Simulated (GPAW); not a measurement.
# O K-edge XANES of O on a N site in YN, part 3 of 3

What would an atomic-resolution core-loss or X-ray measurement see at and around this defect? System: O on a N site in YN.

GPAW 26.7.0; X-ray absorption from dipole matrix elements to empty bands, plane-wave PAW PBE.

So far. Step 5 (Spectrum with XCH, O atom 9): Main maxima below 24 eV (height): 2.8 eV (2.49), 6.7 eV (1.95), 10.5 eV (0.86) and 21.7 eV (1.89). A K edge sees empty p states; the first features are O p mixed into the empty d states of the Y neighbours, and the broad ones above probably into the cations' higher empty bands. Step 5 (Spectrum with XCH, O atom 9): The total-energy difference is 530.64 eV. The functional leaves an error of a few eV in such absolute values.

### Step 7. Spectrum with XCH, N atom 10

The holes are 6.9 Å apart. The excited electron is kept in the cell, where it fills the lowest empty states and screens the hole. After the field has converged, empty bands are computed with the density fixed and the dipole matrix elements are summed.

The absorber has 6 Y at 2.44 Å (octahedral; 3.4 Å from the defect atom).

File xas.py:

```python
import numpy as np
from ase import Atoms
from ase.parallel import parprint, paropen
from gpaw import GPAW, PW, FermiDirac, Mixer, MixerDif, setup_paths
from gpaw.test import gen
setup_paths.insert(0, '.')
gen('N', name='fch1s', xcname='PBE', corehole=(1, 0, 1), write_xml=True)
from gpaw.mpi import world
world.barrier()

atoms = Atoms('Y8ON7',
    cell=[[0, 4.877, 4.877],
     [4.877, 0, 4.877],
     [4.877, 4.877, 0]],
    scaled_positions=[[0.0010942, 0.9991764, 0.9988592],
     [0.9975612, 0.9968068, 0.5019593],
     [0.9985891, 0.5013682, 0.9971549],
     [0.5031992, 0.9967971, 0.9965381],
     [0.9981098, 0.5018687, 0.5020767],
     [0.5033432, 0.9968279, 0.5012221],
     [0.5037535, 0.5027282, 0.9959295],
     [0.5008054, 0.499443, 0.4990165],
     [0.2511687, 0.2489845, 0.2491079],
     [0.2507739, 0.2495057, 0.7490105],
     [0.2505829, 0.749335, 0.2492806],
     [0.7506067, 0.2495763, 0.2491291],
     [0.250604, 0.7494628, 0.7491862],
     [0.7506595, 0.2495521, 0.7491481],
     [0.7508431, 0.7493851, 0.2491304],
     [0.7510807, 0.7490679, 0.7490042]],
    magmoms=[0.0, 0.0, 0.0, 0.0, 0.0, 0.0, 0.0, 0.0, 0.5, 0.0, 0.0, 0.0, 0.0, 0.0, 0.0, 0.0],
    pbc=True)
atoms.calc = calc = GPAW(legacy_gpaw=True, mode=PW(450, force_complex_dtype=True), xc='PBE', setups={9: 'fch1s'},
    kpts={'size': (3, 3, 3), 'gamma': True}, occupations=FermiDirac(0.1),
    charge=-1, mixer=MixerDif(0.05, 8, 50), maxiter=150,
    convergence={'density': 0.0001, 'eigenstates': 1e-6}, txt='scf.txt')
energy = atoms.get_potential_energy() + calc.get_reference_energy()
ef = calc.get_fermi_level()
out = dict(energy=energy, fermi=ef, forces=atoms.get_forces().tolist(), magmoms=atoms.get_magnetic_moments().tolist())
parprint(f'all-electron energy {energy:.4f} eV, Fermi level {ef:.4f} eV')
ev = np.array([[calc.get_eigenvalues(k, s) for k in range(len(calc.get_ibz_k_points()))] for s in range(calc.get_number_of_spins())])
out['homo'], out['lumo'], out['counts'] = ev[ev < ef].max(), ev[ev > ef].min(), sorted(set((ev < ef).sum((0, 2)).tolist()))
out['filled'] = (ev[:, 0] < ef).sum(1).tolist()

from ase.units import Ha
from gpaw.xas import dipole_matrix_elements
nb = int(calc.get_number_of_electrons() / 2) + 150
top, nb = nb, nb + 8 + nb // 12
nscf = calc.fixed_density(kpts={'size': (4, 4, 4), 'gamma': True}, nbands=nb,
    convergence={'bands': top, 'eigenstates': 5e-3}, maxiter=60, txt='nscf.txt')
cell = atoms.cell.array
ops = [cell.T @ U.T @ np.linalg.inv(cell.T) for U in nscf.wfs.kd.symmetry.op_scc]
E = np.arange(-6, 28, 0.1)
fwhm = np.interp(E, [4, 25], [0.9, 3.5])
Y, X, zero, highest = 0, 0, 1e9, 1e9
for spin in range(nscf.get_number_of_spins()):
    wfs = nscf.wfs
    mine = wfs.bd.get_slice()  # this rank's bands
    A = dipole_matrix_elements(wfs.setups[9])
    eps = np.zeros((wfs.kd.nibzkpts, nb))
    d = np.zeros((3, A.shape[1], wfs.kd.nibzkpts, nb), complex)
    for kpt in wfs.kpt_u:
        if kpt.s == spin and 9 in kpt.P_ani:
            eps[kpt.k, mine] = kpt.eps_n * Ha
            d[:, :, kpt.k, mine] = (kpt.weight * wfs.nspins / 2) ** 0.5 * np.inner(A, kpt.P_ani[9])
    world.sum(eps)
    world.sum(d)
    T = np.einsum('amkn,bmkn->abkn', d, d.conj()).real
    T = sum(np.einsum('ai,ijkn,bj->abkn', R, T, R) for R in ops) / len(ops)
    empty = eps > ef
    zero, highest = min(zero, eps[empty].min()), min(highest, eps[:, top - 1].min())
    lines = [(eps, T, empty)] if spin == 0 else lines + [(eps, T, empty)]
for eps, T, empty in lines:
    f = np.einsum('aakn->akn', T).reshape(3, -1)
    x = eps.ravel() - zero
    w = np.interp(x, E, fwhm) / 2.35482
    g = np.exp(-0.5 * ((E[:, None] - x) / w) ** 2) / (w * (2 * np.pi) ** 0.5)
    Y = Y + (f * empty.ravel()) @ g.T
    X = X + (f * ~empty.ravel()) @ g.T
out.update(E=E.round(2).tolist(), xas=Y.tolist(), xes=X.tolist(), zero=zero, valid=highest - zero, nk=len(eps), nb=nb)
for i in range(0, len(E), 10):
    parprint(f'{E[i]:7.2f}', *(f'{v:10.3e}' for v in Y[:, i]))
import json
with paropen('out.json', 'w') as f:
    json.dump(out, f)
```

Run with:

```
OMP_NUM_THREADS=1 mpirun -n 4 gpaw python xas.py
```

Numbers of over 12 decimals in the logs are rounded to 6 here.

What it wrote:

```text
Input parameters:
  charge: -1
  convergence: {density: 0.0001,
                eigenstates: 1e-06}
  kpts: {gamma: True,
         size: (3, 3, 3)}
  maxiter: 150
  mixer: {backend: pulay,
          beta: 0.05,
          method: difference,
          nmaxold: 8,
          weight: 50}
  mode: {ecut: 450.000000,
         force_complex_dtype: True,
         name: pw}
  occupations: {fixmagmom: False,
[...]
2s:      -1.344151    -1.345632
2p:      -0.921356    -0.925433
*d:                   -0.065555
*f:                   -0.013847
-------------------------------
all-electron energy -748871.5054 eV, Fermi level 10.0803 eV
  -6.00  1.527e-61  1.479e-61  3.802e-59
  -5.00  9.247e-45  8.991e-45  9.279e-43
  -4.00  6.043e-31  5.901e-31  2.427e-29
  -3.00  4.278e-20  4.195e-20  6.805e-19
[...]
26.00  1.473e-04  1.475e-04  1.541e-04
  27.00  1.096e-04  1.099e-04  1.124e-04
[key lines of the parts left out:]
Converged after 21 iterations.
Dipole moment: (3.426965, 2.442643, 1.869776) |e|*Ang
Free energy:   -147.838475
Fermi level: 10.08031
```

The job ended after 13 min (4 MPI ranks of Arm Neoverse V1, shared host; peak memory 1.1 GiB; 51 min of CPU time).

The N K spectrum, N atom 10, excited-electron core hole (neutral cell) (energy from the lowest empty level; intensity scaled to a mean of 1 over the first 20 eV):

```csv
E (eV),isotropic,ε ∥ x,ε ∥ z
-2.0,0.00,0.00,0.00
-1.5,0.00,0.00,0.00
-1.0,0.00,0.00,0.00
-0.5,0.04,0.03,0.04
0.0,0.17,0.18,0.16
0.5,0.45,0.48,0.39
1.0,0.86,0.88,0.81
1.5,1.02,1.03,1.01
2.0,1.17,1.17,1.18
2.5,1.57,1.57,1.59
3.0,1.80,1.80,1.82
3.5,2.08,2.20,1.83
4.0,2.30,2.30,2.31
4.5,1.92,1.84,2.08
5.0,1.43,1.49,1.33
5.5,1.29,1.38,1.11
6.0,1.19,1.23,1.12
6.5,1.25,1.29,1.17
7.0,1.64,1.72,1.46
7.5,2.06,2.12,1.94
8.0,2.04,2.01,2.12
8.5,1.64,1.55,1.82
9.0,1.16,1.08,1.32
9.5,0.87,0.82,0.98
10.0,0.90,0.86,0.99
10.5,1.06,1.03,1.10
11.0,1.09,1.09,1.07
11.5,0.94,0.95,0.93
12.0,0.74,0.73,0.77
12.5,0.59,0.56,0.65
13.0,0.54,0.51,0.59
13.5,0.54,0.52,0.58
14.0,0.55,0.54,0.56
14.5,0.52,0.53,0.52
15.0,0.45,0.46,0.42
15.5,0.34,0.35,0.31
16.0,0.25,0.26,0.23
16.5,0.22,0.23,0.21
17.0,0.27,0.27,0.26
17.5,0.36,0.36,0.35
18.0,0.45,0.46,0.44
18.5,0.53,0.55,0.51
19.0,0.61,0.62,0.58
19.5,0.69,0.71,0.66
20.0,0.82,0.83,0.78
20.5,0.98,1.00,0.95
21.0,1.17,1.19,1.13
21.5,1.35,1.38,1.31
22.0,1.52,1.54,1.48
22.5,1.63,1.65,1.60
23.0,1.68,1.69,1.67
23.5,1.64,1.64,1.65
24.0,1.52,1.50,1.55
24.5,1.32,1.30,1.36
25.0,1.10,1.08,1.14
25.5,0.88,0.87,0.91
26.0,0.71,0.70,0.73
26.5,0.59,0.59,0.61
27.0,0.53,0.52,0.53
27.5,0.50,0.49,0.51
```

Main maxima below 24 eV (height): 4.0 eV (2.30), 7.7 eV (2.12), 10.8 eV (1.10) and 23.0 eV (1.68). A K edge sees empty p states; the first features are N p mixed into the empty d states of the Y neighbours, and the broad ones above probably into the cations' higher empty bands.

The total-energy difference is 396.74 eV. The functional leaves an error of a few eV in such absolute values.

### Step 8. Spectrum with XCH, N atom 16

The holes are 6.9 Å apart. The excited electron is kept in the cell, where it fills the lowest empty states and screens the hole. After the field has converged, empty bands are computed with the density fixed and the dipole matrix elements are summed.

The absorber has 4 Y at 2.41 Å and 2 Y at 2.42 Å (octahedral; 4.9 Å from the defect atom).

Changes to xas.py since step 7:

```diff
@@ -32,3 +32,3 @@
     pbc=True)
-atoms.calc = calc = GPAW(legacy_gpaw=True, mode=PW(450, force_complex_dtype=True), xc='PBE', setups={9: 'fch1s'},
+atoms.calc = calc = GPAW(legacy_gpaw=True, mode=PW(450, force_complex_dtype=True), xc='PBE', setups={15: 'fch1s'},
     kpts={'size': (3, 3, 3), 'gamma': True}, occupations=FermiDirac(0.1),
@@ -58,3 +58,3 @@
     mine = wfs.bd.get_slice()  # this rank's bands
-    A = dipole_matrix_elements(wfs.setups[9])
+    A = dipole_matrix_elements(wfs.setups[15])
     eps = np.zeros((wfs.kd.nibzkpts, nb))
@@ -62,5 +62,5 @@
     for kpt in wfs.kpt_u:
-        if kpt.s == spin and 9 in kpt.P_ani:
+        if kpt.s == spin and 15 in kpt.P_ani:
             eps[kpt.k, mine] = kpt.eps_n * Ha
-            d[:, :, kpt.k, mine] = (kpt.weight * wfs.nspins / 2) ** 0.5 * np.inner(A, kpt.P_ani[9])
+            d[:, :, kpt.k, mine] = (kpt.weight * wfs.nspins / 2) ** 0.5 * np.inner(A, kpt.P_ani[15])
     world.sum(eps)
```

What it wrote:

```text
Input parameters:
  charge: -1
  convergence: {density: 0.0001,
                eigenstates: 1e-06}
  kpts: {gamma: True,
         size: (3, 3, 3)}
  maxiter: 150
  mixer: {backend: pulay,
          beta: 0.05,
          method: difference,
          nmaxold: 8,
          weight: 50}
  mode: {ecut: 450.000000,
         force_complex_dtype: True,
         name: pw}
  occupations: {fixmagmom: False,
[...]
2s:      -1.344151    -1.345632
2p:      -0.921356    -0.925433
*d:                   -0.065555
*f:                   -0.013847
-------------------------------
all-electron energy -748871.2924 eV, Fermi level 10.1008 eV
  -6.00  8.958e-63  1.176e-62  1.069e-62
  -5.00  8.052e-46  8.782e-46  8.377e-46
  -4.00  8.267e-32  8.529e-32  8.267e-32
  -3.00  9.265e-21  9.428e-21  9.176e-21
[...]
26.00  1.252e-04  1.246e-04  1.256e-04
  27.00  9.801e-05  9.736e-05  9.854e-05
[key lines of the parts left out:]
Converged after 20 iterations.
Dipole moment: (3.802704, 2.817978, 2.626227) |e|*Ang
Free energy:   -147.626384
Fermi level: 10.10084
```

Run time: 13 min. Hardware: 4 MPI ranks; peak memory 1.1 GiB.

The N K spectrum, N atom 16, excited-electron core hole (neutral cell) (energy from the lowest empty level; intensity scaled to a mean of 1 over the first 20 eV):

```csv
E (eV),intensity
-2.00,0.00
-1.25,0.00
-0.50,0.03
0.25,0.39
1.00,0.95
1.75,1.04
2.50,2.09
3.25,2.63
4.00,1.88
4.75,1.17
5.50,1.49
6.25,1.98
7.00,1.66
7.75,1.06
8.50,1.03
9.25,0.78
10.00,0.81
10.75,0.86
11.50,0.72
12.25,0.62
13.00,0.65
13.75,0.66
14.50,0.52
15.25,0.31
16.00,0.26
16.75,0.40
17.50,0.57
18.25,0.67
19.00,0.74
19.75,0.87
20.50,1.07
21.25,1.26
22.00,1.41
22.75,1.49
23.50,1.40
24.25,1.16
25.00,0.87
25.75,0.63
26.50,0.49
27.25,0.44
```

Main maxima below 24 eV (height): 1.0 eV (0.95), 3.2 eV (2.63), 6.4 eV (2.01), 10.5 eV (0.87) and 22.8 eV (1.49). 

The total-energy difference is 396.95 eV.

### Step 9. Site by site

```csv
atom,surroundings,onset shift (eV),energy of the highest intensity below 16 eV
10,6 Y at 2.44 Å (octahedral; 3.4 Å from the defect atom),+0.00,4.0
16,4 Y at 2.41 Å and 2 Y at 2.42 Å (octahedral; 4.9 Å from the defect atom),+0.21,3.2
```

On one energy scale, from the first site's zero:

```csv
E (eV),atom 10,atom 16
-2.0,0.00,0.00
-1.0,0.00,0.00
0.0,0.17,0.10
1.0,0.86,0.90
2.0,1.17,1.09
3.0,1.80,2.40
4.0,2.30,2.18
5.0,1.43,1.17
6.0,1.19,1.73
7.0,1.64,1.87
8.0,2.04,1.06
9.0,1.16,0.94
10.0,0.90,0.78
11.0,1.09,0.86
12.0,0.74,0.66
13.0,0.54,0.64
14.0,0.55,0.66
15.0,0.45,0.44
16.0,0.25,0.25
17.0,0.27,0.40
18.0,0.45,0.62
19.0,0.61,0.71
20.0,0.82,0.88
21.0,1.17,1.14
22.0,1.52,1.37
23.0,1.68,1.49
24.0,1.52,1.32
25.0,1.10,0.95
26.0,0.71,0.62
27.0,0.53,0.47
```

### Step 10. Summary of results

```yaml
absorber_and_edge: O K, atom 9 of the ground-state input (counted from 1)
surroundings: 5 Y at 2.46 Å and 1 Y at 2.47 Å (octahedral; the defect atom itself)
highest_intensity_below_16_ev: 2.8 eV above the zero, height 2.49
photon_energy_of_the_zero_spin_polarised_hole_raw: 530.6 eV (uncertain by a few eV)
```

In words: The O K edge of atom 9, with 5 Y at 2.46 Å and 1 Y at 2.47 Å (octahedral; the defect atom itself), has its highest intensity of the first 16 eV at 2.8 eV above the zero, near 533 eV in photon energy (uncertain by a few eV), 2.5 times the mean level of the first 20 eV (Gaussian full width 0.9 eV up to 4 eV, rising linearly to 3.5 eV at 25 eV). The N K spectra of the 2 sites differ in shape by up to 21 % r.m.s. after the best shift, and their zeros spread over 0.21 eV. The hole lies in one spin channel, while the script sums the empty states of both and takes the lower zero; where the two channels are split, this blurs and shifts the curve. The cell shows no gap over 0.35 eV; the host's own band filling, the defect's levels or the functional may be the cause. The starting moments shrank to 0.00 μB or less, so this is hardly a magnetic state. In so small a cell the defects form an ordered array, and no site is far from one. The mesh is coarse (0.28 Å⁻¹ between points), so small maxima may be mesh ripples. Lifetime broadening is put in by hand, and intensities beyond about 20 eV depend on it and on the partial waves.

[Banner, clock and machine lines of the logs are left out without a mark of their own.]

[Logs are printed without paths, hosts, clocks, repeated set-up lines and the standing remarks that a program may print on its own settings, such as how far it seeks lower states.]

[Hosts, paths, dates, database ids (printed as entryN), source tags and the programs' standing remarks are cut or masked in the printed files.]

[Lists of maxima count a maximum above −3 eV only where it reaches 4 % of the highest in the window and stands out from its surroundings by 2 % of it (1.5 % where it reaches 55 %); shoulders and weaker maxima are passed over, and of the rest the first, up to two pre-edge ones and the few strongest are named.]
